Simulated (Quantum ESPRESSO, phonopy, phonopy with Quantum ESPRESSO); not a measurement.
```
! title: KCl (Fm-3m): a volume series of phonon spectra
! method: DFT LDA, scalar-relativistic, plane waves, PseudoDojo norm-conserving pseudopotentials
! program: Quantum ESPRESSO 7.5, phonopy with Quantum ESPRESSO 4.10.0 / 7.5 and phonopy 4.10.0
! settings of one run: cutoff 72 Ry, 6×6×6 k-mesh, fixed occupations, 2×2×2 supercell, supercell k mesh 3×3×3, displacement 0.02 Å
! notes: The supercell is 7.1 Å across at its narrowest and was not tested against a larger one: only its own wavevectors are exact, and acoustic branches between them, with the entropy at low temperature, can be off.
! volume expansion coefficient at 300 K: 109.4 1e-6/K
! isothermal bulk modulus at 300 K: 20.13 GPa
! C_P at 300 K: 25.49 J/mol-atom/K
! Grüneisen parameter at 300 K: 1.585
! mean mode Grüneisen parameter at 300 K: 1.49
CELL_PARAMETERS angstrom
0.00000 3.03748 3.03748
3.03748 0.00000 3.03748
3.03748 3.03748 0.00000
ATOMIC_POSITIONS crystal
K 0.00000 0.00000 0.00000
Cl 0.50000 0.50000 0.50000
```

Measured cost of this study's runs, whether or not they are used above (LDA, KCl, cutoff 72 Ry), on shared hosts:

| program | run | atoms | k-mesh | supercell | hardware | runs | wall time |
| --- | --- | --- | --- | --- | --- | --- | --- |
| Quantum ESPRESSO's pw.x | SCF | 2 | 6×6×6 | – | 4 MPI ranks of Intel Xeon 6975P-C (Granite Rapids) | 7 | 2.9 to 3.1 s each |
| Quantum ESPRESSO's pw.x | cell relaxation | 2 | 6×6×6 | – | 4 MPI ranks of Intel Xeon 6975P-C (Granite Rapids) | 1 | 15 s |
| Quantum ESPRESSO's ph.x | phonons by linear response | 2 | 6×6×6 | – | 4 MPI ranks of Intel Xeon 6975P-C (Granite Rapids) | 6 | 37 to 42 s each |
| Quantum ESPRESSO's pw.x | SCF | 16 in the unit cell | 3×3×3 | 2×2×2 | 2 MPI ranks of Intel Xeon 6975P-C (Granite Rapids) | 7 | 2.8 to 2.9 min each |

Each time is that of one step. Some steps read the files of earlier runs, which need not all be listed here.

[Logs are printed without paths, hosts, clocks, repeated set-up lines and the standing remarks that a program may print on its own settings, such as how far it seeks lower states.]

[Hosts, paths, dates, database ids (printed as entryN), source tags and the programs' standing remarks are cut or masked in the printed files.]

[A step with changed settings may run another functional than the one named; its input shows which.]
